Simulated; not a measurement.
Rows from a G0W0 calculation on SnS2 (P-3m1) (G0W0 on PBE, plane waves, PAW; 6×6×4 mesh, 282 empty bands, screening to 150 eV), in eV. Spin-orbit coupling is left out.

| row | k | band | start | Σx | Σc at the solution | Vxc |
| --- | --- | --- | --- | --- | --- | --- |
| A | (0.000, -0.500, 0.250) | c2 | 11.101 | -7.458 | -4.326 | -11.953 |
| B | Γ | c2 | 10.236 | -7.806 | -4.220 | -12.189 |
| C | Γ | v1 | 6.526 | -18.437 | 2.042 | -15.773 |
| D | (0.000, -0.500, 0.250) | v1 | 6.086 | -18.178 | 1.953 | -15.640 |
| E | (0.000, -0.500, 0.250) | c1 | 7.978 | -10.775 | -3.447 | -14.391 |
| F | Γ | c1 | 8.456 | -11.745 | -3.633 | -15.557 |

Question: Work out each quasiparticle level and how far it moved.

The quasiparticle equation reads E = start + Σx + Σc(E) − Vxc.

| row | E (eV) | shift (eV) |
| --- | --- | --- |
| A | 11.270 | +0.168 |
| B | 10.399 | +0.163 |
| C | 5.904 | −0.621 |
| D | 5.501 | −0.585 |
| E | 8.147 | +0.169 |
| F | 8.634 | +0.178 |

The gap over the computed points goes from 1.45 eV to 2.24 eV.

Limits: not at the basis limit; no spin-orbit coupling.

Run time: 46 s on 1 × NVIDIA H100 80GB HBM3 (shared by up to 6 runs) with 3 threads of AMD EPYC 7R13 (Zen 3), shared host (G0W0, PBE, SnS2, 3 atoms, k-mesh 6×6×4, cutoff 420 eV, 282 empty bands, screening cutoff 150 eV, contour deformation).

[Runs of the session that timed out or met a known fault of the program may be left out.]

[Cells called generated may have been cut or substituted from an entry of the Crystallography Open Database or the Materials Project.]

[Hosts, paths, dates, database ids (printed as entryN), source tags and the programs' standing remarks are cut or masked in the printed files.]
